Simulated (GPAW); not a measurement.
# Angle-resolved view of monolayer T-CdBr2, part 2 of 3

How far below the vacuum do the levels of monolayer T-CdBr2 lie, and where along the normal do they sit? Spin–orbit coupling is left out of the bands unless a step names it.

GPAW 26.7.0; DFT, PBEsol, PAW datasets of GPAW, plane waves, scalar-relativistic.

So far, gap on the k-mesh (eV): step 2 (the crystal that the slab is cut from) 2.74.

### Step 3. Relaxing the atoms

System of this step: CdBr2. The cell holds 3 atoms: 2 Br and 1 Cd. Its edges and angles: a = 3.950 Å, b = 3.950 Å, c = 18.112 Å, α = 90.0°, β = 90.0°, γ = 120.0°. It derives from CdBr2. How the cell was made: sheets cut from a layered crystal; 1 sheet. Regions: L1, 1 atom (1 Br); L2, 1 atom (1 Cd); L3, 1 atom (1 Br). Vacuum lies along c.

The cut or typed positions aren't at rest, and spectra shift with geometry, so the relaxation comes first.

run.py reads:

```python
import json
import numpy as np
from ase import Atoms
from ase.parallel import paropen
from gpaw import GPAW, PW, FermiDirac, Mixer, MixerDif, setup_paths
from ase.constraints import FixAtoms
from ase.optimize import BFGS

setup_paths.insert(0, '.')
atoms = Atoms(['Br', 'Cd', 'Br'],
              cell=[[3.95, 0.0, 0.0], [-1.975, 3.4208, 0.0], [0.0, 0.0, 18.111667]],
              scaled_positions=[[0.333333, 0.666667, 0.585902], [0.666667, 0.333333, 0.5], [0.0, 0.0, 0.414098]],
              pbc=(True, True, True))
params = dict(mode=PW(420),
              xc='PBEsol',
              kpts={'size': (6, 6, 1), 'gamma': True},
              occupations=FermiDirac(0.02),
              nbands=-8,
              maxiter=200,
              txt='gs.txt',
              mixer=Mixer(0.05, 8, 80))
atoms.calc = calc = GPAW(**params)
opt = BFGS(atoms, trajectory='relax.traj', logfile='relax.log')
done = opt.run(fmax=0.03, steps=45)
atoms.get_potential_energy()
ef = calc.get_fermi_level()
nk, ns = len(calc.get_ibz_k_points()), calc.get_number_of_spins()
out = dict(free=atoms.get_potential_energy(force_consistent=True), ef=ef, nel=calc.get_number_of_electrons(), cell=atoms.cell[:], frac=atoms.get_scaled_positions(wrap=False),
           eig=[[calc.get_eigenvalues(k, s) for k in range(nk)] for s in range(ns)], forces=atoms.get_forces(apply_constraint=False), done=bool(done))
out['v'] = calc.get_electrostatic_potential().mean(axis=(0, 1))
with paropen('out.json', 'w') as f:
    json.dump(out, f, default=lambda a: a.tolist())
```

The run is started by

```bash
$ gpaw-setup -f PBEsol Br > setup.log
$ gpaw-setup -f PBEsol Cd > setup.log
$ OMP_NUM_THREADS=1 mpirun -n 4 gpaw python run.py > run.log
```

Numbers of over 12 decimals in the logs are rounded to 6 here.

What it wrote:

```text
__  _  _
 | _ |_)|_||  |
 |__||  | ||/\| - 26.7.0

units:  Angstrom and eV
cores:  4
OpenMP: True

Versions:

Paths:

Git-hashes:

OMP_NUM_THREADS: 1

Environment variables:
  GPAW_CPUPY:          False
  GPAW_DEBUG:          False
  GPAW_MPI_BACKEND:    cgpaw
  GPAW_MPI_OPTIONS:    None
  GPAW_NO_C_EXTENSION: False
  GPAW_NO_GPU_MPI:     False
  GPAW_TRACE:          False
  GPAW_USE_GPUS:       False

Input parameters:
  mode=PW(ecut=420.0),
  kpts=MonkhorstPack(size=(6, 6, 1), gamma=True),
  maxiter=200,
  mixer=Pulay(name='pulay', nmaxold=8, beta=0.05, weight=80, sigma=0.015, g_ss=None),
  nbands=-8,
  occupations=Occupations(name='fermi-dirac', width=0.02, fixmagmom=False),
  xc=XC(name='PBEsol')

Diagonalizing LCAO Hamiltonian
Converting LCAO to pw mode

         Br

             Cd

       Br

Atoms  # Å, Bohr magnetons
|   | symbol |         x |        y |         z |    initial magnetic moments |
|---|--------|-----------|----------|-----------|-----------------------------|
| 0 |     Br | -0.000002 | 2.280534 | 10.611662 | ( 0.0000,  0.0000,  0.0000) |
| 1 |     Cd |  1.975002 | 1.140266 |  9.055834 | ( 0.0000,  0.0000,  0.0000) |
| 2 |     Br |  0.000000 | 0.000000 |  7.500005 | ( 0.0000,  0.0000,  0.0000) |

Unit cell  # Å
| periodic |         x |        y |         z |   lengths |     angles |
|----------|-----------|----------|-----------|-----------|------------|
|      yes |  3.950000 | 0.000000 |  0.000000 |  3.950000 |  90.000000 |
|      yes | -1.975000 | 3.420800 |  0.000000 |  3.950000 |  90.000000 |
|      yes |  0.000000 | 0.000000 | 18.111667 | 18.111667 | 120.000003 |

Number of symmetries: 1
Symmetry operations  # r_c * U_cc + t_c -> r_c
|   | kind |            matrix            |
|---|------|------------------------------|
| 0 |  E   |  1, 0, 0,  0, 1, 0,  0, 0, 1 |

BZ-sampling:
  Number of BZ points: 36
  Number of IBZ points: 20

  Monkhorst-Pack size: [6, 6, 1]
  Monkhorst-Pack shift: [0.083333, 0.083333, 0.0]

K-points  # in reciprocal-cell coordinates
|     |                                coordinates |     weight |
|-----|--------------------------------------------|------------|
|   0 | (  0.00000000,   0.00000000,   0.00000000) | 0.02777778 |
|   1 | (  0.00000000,   0.16666667,   0.00000000) | 0.05555556 |
|   2 | (  0.00000000,   0.33333333,   0.00000000) | 0.05555556 |
|   3 | (  0.00000000,   0.50000000,   0.00000000) | 0.02777778 |
|   4 | (  0.16666667,  -0.33333333,   0.00000000) | 0.05555556 |
|   5 | (  0.16666667,  -0.16666667,   0.00000000) | 0.05555556 |
|   6 | (  0.16666667,   0.00000000,   0.00000000) | 0.05555556 |
|   7 | (  0.16666667,   0.16666667,   0.00000000) | 0.05555556 |
|   8 | (  0.16666667,   0.33333333,   0.00000000) | 0.05555556 |
|   9 | (  0.16666667,   0.50000000,   0.00000000) | 0.05555556 |
| ... |                                            |            |
|  19 | (  0.50000000,   0.50000000,   0.00000000) | 0.02777778 |

Plane wave coefficients: 4825
Cutoff: 420.0 eV

Spin-components: 1 (collinear spins)
Bands:           21
Projectors:      16
Spin-degeneracy: 2
Datatype:        complex128

  Storage: CPU
  Wave functions: 32_424_000 bytes (8_106_000 per core)
  Projectors: 35_512_000 bytes (8_878_000 per core)

Parallelization:
  kpt:    4
  domain: 1
  band:   1

Density:
  Valence electrons: 26.0
  Components: 1
  Grid points: [20 20 90]
  Charge: 0.0  # |e|

Potential:
  Grid points: [20 20 90]

species:
  Br:
    name:    Bromine
    Z:       35.0
    valence: 7
    core:    28
    charge:  0.0  # [|e|]
    compensation charges:
      type: gauss
      rc: 0.35  # [Å]
      lmax: 2
    cutoffs:
      filter: 1.98  # [Å]
      core: 2.38  # [Å]
    projectors
    | kind |    occ | energy [eV] | rcut [Å] |
    |------|--------|-------------|----------|
    |   4s |  2.000 |     -20.120 |    1.111 |
    |   4p |  5.000 |      -7.856 |    1.111 |
    |    s |        |       7.091 |    1.111 |
    |    p |        |      19.355 |    1.111 |
    |    d |        |       0.000 |    1.111 |

    Using partial waves for Br as LCAO basis

  Cd:
    name:    Cadmium
    Z:       48.0
    valence: 12
    core:    36
    charge:  0.0  # [|e|]
    compensation charges:
      type: gauss
      rc: 0.38  # [Å]
      lmax: 2
    cutoffs:
      filter: 2.12  # [Å]
      core: 2.62  # [Å]
    projectors
    | kind |    occ | energy [eV] | rcut [Å] |
    |------|--------|-------------|----------|
    |   5s |  2.000 |      -5.696 |    1.191 |
    |   5p |  0.000 |      -1.145 |    1.228 |
    |   4d | 10.000 |     -11.735 |    1.164 |
    |    s |        |      21.516 |    1.191 |
    |    p |        |      26.066 |    1.228 |
    |    d |        |      15.476 |    1.164 |

    Using partial waves for Cd as LCAO basis

Reference energy: -293813.023477  # eV

eigensolver:
  PPCG
  Converge bands: occupied
  niter=2

density mixing:
  Pulay-Mixer
  Linear mixing parameters: 0.05
  Old densities: 8
  Fourier metric: weight=80, sigma=0.015

occupation numbers:
  Fermi-Dirac:
    width: 0.0200  # eV

poisson solver:
  ecut: 3360.0  # eV

xc functional:
  name: PBEsol with 2 nearest neighbor stencil

Initialization done in: 1.996 s

convergence criteria:
- Maximum [total energy] change in last 3 cyles: 0.0005 eV / valence electron
- Maximum integral of absolute [dens]ity change: 0.0001 electrons / valence electron
- Maximum integral of absolute [eigenst]ate change: 4e-08 eV^2 / valence electron
maximum number of iterations: 200

SCF iterations
|iter     |     time |      energy | eigst |  dens |
|---------|----------|-------------|-------|-------|
|iter:   1|       0s |   -7.942124 | -0.83 |       |
|iter:   2|       1s |   -7.846251 | -2.56 | -1.29 |
|iter:   3|       1s |   -7.549326 | -1.65 | -1.33 |
|iter:   4|       2s |   -7.534099 | -3.58 | -1.58 |
|iter:   5|       2s |   -7.520618 | -3.17 | -1.69 |
|iter:   6|       2s |   -7.529776 | -2.83 | -2.15 |
|iter:   7|       3s |   -7.518374c| -3.35 | -2.15 |
|iter:   8|       3s |   -7.518104c| -4.70 | -2.84 |
|iter:   9|       4s |   -7.518084c| -6.07 | -3.17 |
|iter:  10|       4s |   -7.518073c| -6.39 | -3.43 |
|iter:  11|       4s |   -7.518073c| -7.29 | -3.96 |
|iter:  12|       5s |   -7.518073c| -7.64c| -4.35c|

Converged in 12 steps
SCF loop duration: 4.605 s (0.384 s/step)
Energy contributions relative to reference atoms: (reference = -293813.023477)

Energy contributions:
  Kinetic:          24.105335
  Coulomb:         -21.834195
  Zero:              0.046035
  External:          0.000000
  Xc:               -9.835247
  Entropy:          -0.000000
  Spinorbit:         0.000000
  ----------------------------
  Free energy:      -7.518073
  Extrapolated:     -7.518073

dipole moment: (-7.358665, -13.886398, -0.000081)  # |e|*Ang

Fermi level: -2.090
Eigenvalues  # (at kpt = [0.000, 0.000, 0.000])
| band index |      eig [eV] | occ [0-2] |
|------------|---------------|-----------|
|          0 |       -17.881 |     2.000 |
|        ... |               |           |
|          5 |       -10.630 |     2.000 |
|          6 |       -10.630 |     2.000 |
|          7 |        -7.260 |     2.000 |
|          8 |        -4.922 |     2.000 |
|          9 |        -4.559 |     2.000 |
|         10 |        -4.559 |     2.000 |
|         11 |        -4.079 |     2.000 |
|         12 |        -4.079 |     2.000 |
|         13 |        -0.739 |     0.000 |
|         14 |         1.145 |     0.000 |
|         15 |         2.772 |     0.000 |
|         16 |         2.873 |     0.000 |
|         17 |         3.859 |     0.000 |
|         18 |         4.039 |     0.000 |
|         19 |         4.039 |     0.000 |
[...]
Gap: 3.340 eV
Transition (v -> c):
  (s=0, k=0, n=12, [0.00, 0.00, 0.00]) -> (s=0, k=0, n=13, [0.00, 0.00, 0.00])
No difference between direct/indirect transitions

Forces  # eV/Ang
|        x |        y |        z |
|----------|----------|----------|
|  0.00001 | -0.00000 |  0.04089 |  # Br   0
| -0.00000 |  0.00000 |  0.00011 |  # Cd   1
|  0.00000 | -0.00000 | -0.04065 |  # Br   2

Force computation time: 0.053  # s

         Br

             Cd

       Br

Atoms  # Å, Bohr magnetons
|   | symbol |         x |         y |         z |    initial magnetic moments |
|---|--------|-----------|-----------|-----------|-----------------------------|
| 0 |     Br | -0.000002 |  2.280534 | 10.612246 | ( 0.0000,  0.0000,  0.0000) |
| 1 |     Cd |  1.975002 |  1.140266 |  9.055835 | ( 0.0000,  0.0000,  0.0000) |
| 2 |     Br |  0.000000 | -0.000000 |  7.499424 | ( 0.0000,  0.0000,  0.0000) |

Unit cell  # Å
| periodic |         x |        y |         z |   lengths |     angles |
|----------|-----------|----------|-----------|-----------|------------|
|      yes |  3.950000 | 0.000000 |  0.000000 |  3.950000 |  90.000000 |
|      yes | -1.975000 | 3.420800 |  0.000000 |  3.950000 |  90.000000 |
|      yes |  0.000000 | 0.000000 | 18.111667 | 18.111667 | 120.000003 |

Initialization done in: 0.126 s

convergence criteria:
- Maximum [total energy] change in last 3 cyles: 0.0005 eV / valence electron
- Maximum integral of absolute [dens]ity change: 0.0001 electrons / valence electron
- Maximum integral of absolute [eigenst]ate change: 4e-08 eV^2 / valence electron
maximum number of iterations: 200

SCF iterations
|iter     |     time |      energy | eigst |  dens |
|---------|----------|-------------|-------|-------|
|iter:   1|       5s |   -7.518124c| -6.22 |       |
|iter:   2|       6s |   -7.518123c| -8.18c| -3.96 |
|iter:   3|       6s |   -7.518119c| -6.84 | -4.03c|
|iter:   4|       6s |   -7.518119c| -8.18c| -4.49c|

Converged in 4 steps
SCF loop duration: 1.499 s (0.375 s/step)
Energy contributions relative to reference atoms: (reference = -293813.023477)

Energy contributions:
  Kinetic:          24.053449
  Coulomb:         -21.790938
  Zero:              0.044953
  External:          0.000000
  Xc:               -9.825583
  Entropy:          -0.000000
  Spinorbit:         0.000000
  ----------------------------
  Free energy:      -7.518119
  Extrapolated:     -7.518119

dipole moment: (-23.063723, 13.316575, 0.002905)  # |e|*Ang

Fermi level: -2.090
Eigenvalues  # (at kpt = [0.000, 0.000, 0.000])
| band index |      eig [eV] | occ [0-2] |
|------------|---------------|-----------|
[...]
|        ... |               |           |
[...]
Gap: 3.340 eV
Transition (v -> c):
  (s=0, k=0, n=12, [0.00, 0.00, 0.00]) -> (s=0, k=0, n=13, [0.00, 0.00, 0.00])
No difference between direct/indirect transitions

Forces  # eV/Ang
|        x |        y |        z |
|----------|----------|----------|
|  0.00001 | -0.00000 |  0.03679 |  # Br   0
| -0.00000 |  0.00000 | -0.00004 |  # Cd   1
|  0.00000 | -0.00000 | -0.03688 |  # Br   2

Force computation time: 0.056  # s

         Br

             Cd

       Br

Atoms  # Å, Bohr magnetons
|   | symbol |         x |         y |         z |    initial magnetic moments |
|---|--------|-----------|-----------|-----------|-----------------------------|
| 0 |     Br | -0.000001 |  2.280534 | 10.617692 | ( 0.0000,  0.0000,  0.0000) |
| 1 |     Cd |  1.975002 |  1.140266 |  9.055829 | ( 0.0000,  0.0000,  0.0000) |
| 2 |     Br |  0.000001 | -0.000000 |  7.493965 | ( 0.0000,  0.0000,  0.0000) |

Unit cell  # Å
| periodic |         x |        y |         z |   lengths |     angles |
|----------|-----------|----------|-----------|-----------|------------|
|      yes |  3.950000 | 0.000000 |  0.000000 |  3.950000 |  90.000000 |
|      yes | -1.975000 | 3.420800 |  0.000000 |  3.950000 |  90.000000 |
|      yes |  0.000000 | 0.000000 | 18.111667 | 18.111667 | 120.000003 |

Initialization done in: 0.125 s

convergence criteria:
- Maximum [total energy] change in last 3 cyles: 0.0005 eV / valence electron
- Maximum integral of absolute [dens]ity change: 0.0001 electrons / valence electron
- Maximum integral of absolute [eigenst]ate change: 4e-08 eV^2 / valence electron
maximum number of iterations: 200

SCF iterations
|iter     |     time |      energy | eigst |  dens |
|---------|----------|-------------|-------|-------|
|iter:   1|       7s |   -7.518908c| -4.26 |       |
|iter:   2|       7s |   -7.518787c| -6.20 | -2.98 |
|iter:   3|       8s |   -7.518418c| -4.86 | -3.05 |
|iter:   4|       8s |   -7.518387c| -6.22 | -3.54 |
|iter:   5|       8s |   -7.518357c| -6.38 | -3.89 |
|iter:   6|       9s |   -7.518353c| -6.79 | -3.79 |
|iter:   7|       9s |   -7.518352c| -7.80c| -4.30c|

Converged in 7 steps
SCF loop duration: 2.440 s (0.349 s/step)
Energy contributions relative to reference atoms: (reference = -293813.023477)

Energy contributions:
  Kinetic:          23.772991
  Coulomb:         -21.563739
  Zero:              0.045524
  External:          0.000000
  Xc:               -9.773129
  Entropy:          -0.000000
  Spinorbit:         0.000000
  ----------------------------
  Free energy:      -7.518352
  Extrapolated:     -7.518352

dipole moment: (-23.063797, 13.316117, 0.000919)  # |e|*Ang

Fermi level: -2.090
Eigenvalues  # (at kpt = [0.000, 0.000, 0.000])
| band index |      eig [eV] | occ [0-2] |
|------------|---------------|-----------|
[...]
|        ... |               |           |
[...]
|         13 |        -0.751 |     0.000 |
|         14 |         1.147 |     0.000 |
|         15 |         2.773 |     0.000 |
|         16 |         2.876 |     0.000 |
|         17 |         3.861 |     0.000 |
|         18 |         4.047 |     0.000 |
|         19 |         4.047 |     0.000 |
|         20 |         4.964 |     0.000 |

Gap: 3.327 eV
Transition (v -> c):
  (s=0, k=0, n=12, [0.00, 0.00, 0.00]) -> (s=0, k=0, n=13, [0.00, 0.00, 0.00])
No difference between direct/indirect transitions

Forces  # eV/Ang
|       x |        y |        z |
|---------|----------|----------|
| 0.00000 | -0.00000 |  0.01240 |  # Br   0
| 0.00000 | -0.00000 | -0.00007 |  # Cd   1
| 0.00000 | -0.00000 | -0.01258 |  # Br   2

Force computation time: 0.051  # s
```

The job ended after 13 s (4 MPI ranks of Intel Xeon 6975P-C (Granite Rapids), shared host).

Relaxation path:

| step | energy less that of the first step (eV) | largest force (eV/Å) |
| --- | --- | --- |
| 1 | 0.0000 | 0.0409 |
| 2 | 0.0000 | 0.0369 |
| 3 | -0.0003 | 0.0126 |

Final coordinates:

```xyz
3
Lattice="3.9500 0.0000 0.0000 -1.9750 3.4208 0.0000 0.0000 0.0000 18.1117" Properties=species:S:1:pos:R:3
Br    0.0000    2.2805   10.6177
Cd    1.9750    1.1403    9.0558
Br    0.0000    0.0000    7.4940
```

Numbers from this step:

```yaml
free_energy: -7.518 eV
fermi_energy: -2.090 eV
gap_on_the_k_mesh: 3.327 eV
ionisation_potential_upper_face: 7.149 eV
upper_vacuum_level_less_the_lowest_empty_level_kohn_sham_affinity: 3.822 eV
ionisation_potential_lower_face: 7.149 eV
```

From the first step to the last the energy fell by 0.000 eV, and the largest move was 0.006 Å (Br3 and 1 other atom alike).

[end of part 2 of 3]

[Logs are printed without paths, hosts, clocks, repeated set-up lines and the standing remarks that a program may print on its own settings, such as how far it seeks lower states.]

[Hosts, paths, dates, database ids (printed as entryN), source tags and the programs' standing remarks are cut or masked in the printed files.]

[Maps of the electrostatic potential energy from the unnamed code leave out the sawtooth potential of an applied field or a dipole correction, so their vacuum need not be flat; work functions include it.]
